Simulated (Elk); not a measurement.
# How all numerical settings together moves the magnetism of RbCrBr3, part 2 of 2

One start of RbCrBr3 is run at each rung of all numerical settings together.

Elk 11.2.3 (patched build); PBEsol; all-electron APW+lo, Dirac cores, scalar-relativistic bands.

So far, largest spin moment in the muffin-tin sphere (μB): step 2 (rung 1 (rgkmax 5, mesh 2×2×2), start ferro +) 3.11.

The structure was built from a prototype and need not be the compound's stable phase.

### 3. Rung 2 (rgkmax 6, mesh 4×4×4), start ferro +

elk.in reads:

```
tasks
  0

xctype
  22

rgkmax
  6.0

nempty
  6

swidth
  0.005

reducebf
  0.6

epsengy
  1e-05

maxscl
  100

lmaxi
  2

lmaxapw
  6

lmaxo
  6

gmaxvr
  12.0

spinpol
  .true.

sppath
  './'

avec
  8.62668290687 0.00000000000 0.00000000000
  0.00000000000 8.62668290687 0.00000000000
  0.00000000000 0.00000000000 9.69516807280

atoms
  3
  'Rb.in'
  1
  0.5000000000 0.5000000000 0.5000000000   0.000000 0.000000 0.000000
  'Cr.in'
  1
  0.0000000000 0.0000000000 0.0000000000   0.000000 0.000000 -0.300000
  'Br.in'
  3
  0.0000000000 0.0000000000 0.5000000000   0.000000 0.000000 0.000000
  0.0000000000 0.5000000000 0.0000000000   0.000000 0.000000 0.000000
  0.5000000000 0.0000000000 0.0000000000   0.000000 0.000000 0.000000

ngridk
  4 4 4
```

Run with:

```sh
$ OMP_NUM_THREADS=4 elk
```

Numbers of over 12 decimals in the logs are rounded to 6 here.

Log:

```text
Warning(init1): few empty states an atom for a second variation :    6.000000000
 they are its basis, with spin, DFT+U, afieldc (12 by default), in Hartree-Fock and RDMFT; 30 and more for pressures
Warning(gndstate): core states of species 3 leak from the muffin-tin :   0.1562391708E-03

--- INFO.OUT ---
┌─────────────────────────┐
│ Elk code version 11.2.3 │
└─────────────────────────┘

All units are atomic (Hartree, Bohr, etc.)

┌─────────────────────────────────────────────────┐
│ Ground-state run starting from atomic densities │
└─────────────────────────────────────────────────┘

Lattice vectors :
   8.626682907       0.000000000       0.000000000
   0.000000000       8.626682907       0.000000000
   0.000000000       0.000000000       9.695168073

Species : 1 (Rb)
 muffin-tin radius :    2.600000000
 atomic positions (lattice), magnetic fields (Cartesian) :
  1 :   0.00000000  0.00000000  0.00000000    0.00000000  0.00000000  0.00000000

Species : 2 (Cr)
 muffin-tin radius :    2.131670727
 atomic positions (lattice), magnetic fields (Cartesian) :
  1 :   0.50000000  0.50000000  0.50000000    0.00000000  0.00000000 -0.30000000

Species : 3 (Br)
 muffin-tin radius :    2.131670727
 atomic positions (lattice), magnetic fields (Cartesian) :
  1 :   0.50000000  0.50000000  0.00000000    0.00000000  0.00000000  0.00000000
  2 :   0.50000000  0.00000000  0.50000000    0.00000000  0.00000000  0.00000000
  3 :   0.00000000  0.50000000  0.50000000    0.00000000  0.00000000  0.00000000

Total number of atoms per unit cell :    5
Total muffin-tin volume :    235.9186057
 ratio of muffin-tin to unit cell volume :   0.3269784877

Spin treatment :
 spin-polarised
[...]
Madelung                    :     -14327.100009336
 xc potential                :     -549.40623794636
 xc effective B-field        :    -0.194319
 external B-field            :      0.000000
 exchange                    :     -409.58415479185
 correlation                 :     -9.259511
 electron entropic           :    -0.21979694385099E-02
 total energy                :     -11844.291870815
 (external B-field energy excluded from total)

Density of states at Fermi energy :    27.63622984
 (states/Hartree/unit cell)

Estimated indirect band gap :   0.9193690883E-03
 from k-point 11 to k-point 2
Estimated direct band gap   :   0.1013259750E-01
 at k-point 3

Charges :
 core                        :    92.00000000
 valence                     :    74.00000000
 interstitial                :    9.935896793
 muffin-tins (core leakage)
  species : 1 (Rb)
   atom 1                    :    35.44146993     (  0.9318378051E-04)
  species : 2 (Cr)
   atom 1                    :    22.27433138     ( -0.2161641515E-06)
  species : 3 (Br)
   atom 1                    :    32.72634738     (  0.1549312764E-03)
   atom 2                    :    32.81097726     (  0.1562391708E-03)
   atom 3                    :    32.81097726     (  0.1562391708E-03)
 total in muffin-tins        :    156.0641032
 total calculated charge     :    165.9994813
 total charge                :    166.0000000
 error                       :   0.5186593765E-03

Moments :
 interstitial                :   0.5572887268
 muffin-tins
  species : 1 (Rb)
   atom 1                    :   0.5063620231E-02
  species : 2 (Cr)
   atom 1                    :    3.047751082
  species : 3 (Br)
   atom 1                    :   0.2319994176E-01
   atom 2                    :   0.6033917269E-01
   atom 3                    :   0.6033917269E-01
 total in muffin-tins        :    3.196692990
 total moment                :    3.753981717

┌──────────────────────────────┐
│ Self-consistent loop stopped │
└──────────────────────────────┘

Warning : core states of species 3 leak from the muffin-tin :   0.1562391708E-03

Wrote STATE.OUT
```

Run time: 93 s. Hardware: 4 threads of Arm Neoverse V1, shared host; peak memory 0.52 GiB; 5.7 min of CPU time.

Spin moment in the muffin-tin sphere by atom:

```
atom  spin moment in the muffin-tin sphere (μB)
 Rb1                                       0.01
 Cr2                                       3.05
 Br3                                       0.02
 Br4                                       0.06
 Br5                                       0.06
```

Numbers from this step:

* magnetization: 3.754 μB
* final state: ferromagnetic

The largest moment moves by -0.06 μB from rung 1, at 5.3 times its CPU time.

### 4. Rung 3 (rgkmax 7, mesh 4×4×4), start ferro +

elk.in: that of step 3 with these lines changed.

```diff
@@ -7,6 +7,6 @@
 rgkmax
-  6.0
+  7.0
 
 nempty
-  6
+  10
 
@@ -28,3 +28,3 @@
 lmaxapw
-  6
+  8
```

Run with:

```sh
$ OMP_NUM_THREADS=4 elk
```

Log:

```text
Warning(init1): few empty states an atom for a second variation :    10.00000000
 they are its basis, with spin, DFT+U, afieldc (12 by default), in Hartree-Fock and RDMFT; 30 and more for pressures
Warning(gndstate): core states of species 3 leak from the muffin-tin :   0.1560979225E-03

--- INFO.OUT ---
┌─────────────────────────┐
│ Elk code version 11.2.3 │
└─────────────────────────┘

All units are atomic (Hartree, Bohr, etc.)

┌─────────────────────────────────────────────────┐
│ Ground-state run starting from atomic densities │
[...]
Moments :
 interstitial                :   0.5253753359
 muffin-tins
  species : 1 (Rb)
   atom 1                    :   0.5095496253E-02
  species : 2 (Cr)
   atom 1                    :    3.088953024
  species : 3 (Br)
   atom 1                    :   0.2212398124E-01
   atom 2                    :   0.5574329584E-01
   atom 3                    :   0.5574329584E-01
 total in muffin-tins        :    3.227659093
 total moment                :    3.753034429

┌──────────────────────────────┐
│ Self-consistent loop stopped │
└──────────────────────────────┘

Warning : core states of species 3 leak from the muffin-tin :   0.1560979225E-03

Wrote STATE.OUT

[key lines of the parts left out:]
total energy                :     -11844.369121511
```

The job ended after 2 min (4 threads; peak memory 0.46 GiB; 7.4 min of CPU time).

Numbers from this step:

```yaml
magnetization: 3.753 μB
final_state: ferromagnetic
largest_moment: 3.089 μB
```

The largest moment moves by +0.04 μB from rung 2, at 1.3 times its CPU time.

### 5. Rung 4 (rgkmax 8, mesh 6×6×6), start ferro +

elk.in: that of step 4 with these lines changed.

```diff
@@ -7,6 +7,6 @@
 rgkmax
-  7.0
+  8.0
 
 nempty
-  10
+  16
 
@@ -28,9 +28,9 @@
 lmaxapw
+  10
+
+lmaxo
   8
 
-lmaxo
-  6
-
 gmaxvr
-  12.0
+  16.0
 
@@ -62,2 +62,2 @@
 ngridk
-  4 4 4
+  6 6 6
```

Run with:

```sh
$ OMP_NUM_THREADS=4 elk
```

Log:

```text
Warning(gndstate): core states of species 3 leak from the muffin-tin :   0.1560935000E-03

--- INFO.OUT ---
┌─────────────────────────┐
│ Elk code version 11.2.3 │
└─────────────────────────┘

All units are atomic (Hartree, Bohr, etc.)

┌─────────────────────────────────────────────────┐
│ Ground-state run starting from atomic densities │
└─────────────────────────────────────────────────┘

Lattice vectors :
   8.626682907       0.000000000       0.000000000
   0.000000000       8.626682907       0.000000000
[...]
Moments :
 interstitial                :   0.5419338314
 muffin-tins
  species : 1 (Rb)
   atom 1                    :   0.5570059460E-02
  species : 2 (Cr)
   atom 1                    :    3.174205480
  species : 3 (Br)
   atom 1                    :   0.2433011603E-01
   atom 2                    :   0.5962359723E-01
   atom 3                    :   0.5962359723E-01
 total in muffin-tins        :    3.323352850
 total moment                :    3.865286681

┌──────────────────────────────┐
│ Self-consistent loop stopped │
└──────────────────────────────┘

Warning : core states of species 3 leak from the muffin-tin :   0.1560935000E-03

Wrote STATE.OUT

[key lines of the parts left out:]
total energy                :     -11844.390224089
```

Elapsed: 9.9 min, on 4 threads; peak memory 0.7 GiB; 39 min of CPU time.

Numbers from this step:

```
magnetization  : 3.865 μB
final state    : ferromagnetic
largest moment : 3.174 μB
```

The largest moment moves by +0.09 μB from rung 3, at 5.2 times its CPU time.

### 6. Side by side

Ladder, by row:

```
rung  rgkmax   mesh  empty states an atom  state from the first start  moment, first (μB)  CPU time (s)
   1       5  2x2x2                     4               ferromagnetic               3.108         64.64
   2       6  4x4x4                     6               ferromagnetic               3.048         341.1
   3       7  4x4x4                    10               ferromagnetic               3.089         442.6
   4       8  6x6x6                    16               ferromagnetic               3.174          2319
```

### 7. Outcome

```json
{
  "range of the moment in the table, first start": "3.05 to 3.17 μB",
  "range of CPU time": "65 s to 39 min"
}
```

What this shows: Only the last rung can serve as the reference, and the rung before it is still 0.085 μB away, so convergence is not shown. Only the parallel start was run, so no other order was compared. The largest step comes last, so convergence is not shown. With a GGA and lmaxo under 10 this build's totals carry angular errors that reach some ten meV an atom in oxides, so smaller differences are in doubt.

[Logs and program files are shortened in this print: banners, set-up blocks, solver, clock and traceback lines can be left out without a mark of their own.]

[Logs are printed without paths, hosts, clocks, repeated set-up lines and the standing remarks that a program may print on its own settings, such as how far it seeks lower states.]

[Hosts, paths, dates, database ids (printed as entryN), source tags and the programs' standing remarks are cut or masked in the printed files.]

[Where a cell is said to come from a database of computed structures, the database is the Materials Project.]
